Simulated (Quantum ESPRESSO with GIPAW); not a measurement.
# Octahedral tilting in CaTiO3 seen by 47Ti: the anisotropy

Starting from the cubic perovskite, neighbouring octahedra are turned by θ about [001] in opposite senses, in all three directions (tilt system a⁰a⁰c⁻). The cell and the cations are held, so the in-plane bonds lengthen as 1/cos θ. GIPAW with PBEsol and plane-wave PAW files from pslibrary 1.0.0 recipes (Ti spn, Ca spn, O n), cutoffs 60 and 576 Ry, a 5×5×5 mesh in every shielding run (Quantum ESPRESSO with GIPAW, a patched development version), without spin-orbit coupling. The atoms are held where the series puts them. The cells were built for this series from an entry of the Crystallography Open Database, taken as a prototype, and need not be stable phases. σ∥ is along the axis of the site, [001].

One member of the series, CaTiO3 (I4/mcm) at 6 °, as used in the shielding run:

```xyz
10
Lattice="0.0000 3.8300 3.8300 3.8300 0.0000 3.8300 3.8300 3.8300 0.0000" Properties=species:S:1:pos:R:3 pbc="T T T"
Ti    0.0000    0.0000    0.0000
Ti    3.8300    3.8300    3.8300
Ca    1.9150    1.9150    1.9150
Ca    5.7450    5.7450    5.7450
O     1.9150    4.0313    3.8300
O     3.6287    1.9150    3.8300
O     3.8300    3.8300    1.9150
O     5.7450    3.6287    3.8300
O     4.0313    5.7450    3.8300
O     3.8300    3.8300    5.7450
```

| angle θ (°) | θ² (deg²) | mean bond at Ti (Å) | σ∥ − σ⊥ of Ti (ppm) |
| --- | --- | --- | --- |
| 0 | 0.00 | 1.9150 | 0.00 |
| 1.5 | 2.25 | 1.9154 | -0.56 |
| 3 | 9.00 | 1.9168 | -2.20 |
| 4.5 | 20.25 | 1.9189 | -4.77 |
| 6 | 36.00 | 1.9220 | ? |
| 7.5 | 56.25 | 1.9260 | -12.16 |
| 9 | 81.00 | 1.9309 | -16.81 |
| 10.5 | 110.25 | 1.9367 | -22.14 |
| 12 | 144.00 | 1.9435 | -28.41 |

**Task.** Fit σ∥ − σ⊥ of Ti against x, the square of the angle in deg²; judge whether a straight line is enough, and predict the withheld row (x = 36.00 deg²).

1. The 8 known rows give Σx = 423.00, Σy = -87.05, Σx² = 43112.2500 and Σxy = -8695.2375.

2. Slope b = (nΣxy − ΣxΣy)/(nΣx² − (Σx)²) = -0.19726 and intercept a = (Σy − bΣx)/n = -0.450903 ppm.

3. Residuals y − a − bx, in the order of the table: +0.45, +0.33, +0.03, -0.32, -0.61, -0.38, +0.06, +0.45 ppm; r.m.s. 0.38 ppm, R² = 0.999. They bend, and a quadratic term takes most of them away: y = -0.15240968 − 0.2212585 x + 1.80033e-4 x², r.m.s. 0.15 ppm.

4. At x = 36.00 deg², inside the fitted range, the line gives -7.55 ppm and the parabola -7.88 ppm.

5. The run gives -8.15 ppm. The line misses by +0.60 ppm, the parabola by +0.27 ppm; that is within twice the r.m.s. of the parabola. Verdict: a line is not enough; the parabola both fits and predicts better.

Between neighbouring rows of the full table the slope is -2.5 ppm for 10 deg² of θ² at the low end and -1.9 at the high end. Turning by −θ gives the same structure shifted by one cell, so a mean over an element is even in θ: hence the fit against θ². At x = 0 the site is cubic and the anisotropy vanishes, which a free intercept need not respect. The tensors are without the macroscopic shape term.

Measured cost of this study's runs, whether or not they are used above (PBEsol, CaTiO3, 10 atoms, cutoff 60 Ry), all on 4 MPI ranks of Arm Neoverse V1, shared host:

| program | run | k-mesh | runs | wall time |
| --- | --- | --- | --- | --- |
| Quantum ESPRESSO's pw.x | SCF | 4×4×4 | 9 | 98 s to 3.6 min each |
| Quantum ESPRESSO's pw.x | SCF | 5×5×5 | 9 | 4 to 5.5 min each |
| Quantum ESPRESSO's gipaw.x | NMR shieldings | 5×5×5 | 9 | 16 to 33 min each |

Each time is that of one step. Some steps read the files of earlier runs, which need not all be listed here.

[Logs are printed without paths, hosts, clocks, repeated set-up lines and the standing remarks that a program may print on its own settings, such as how far it seeks lower states.]

[Hosts, paths, dates, database ids (printed as entryN), source tags and the programs' standing remarks are cut or masked in the printed files.]

[This study's Quantum ESPRESSO runs used a patched development version (8.0dev).]
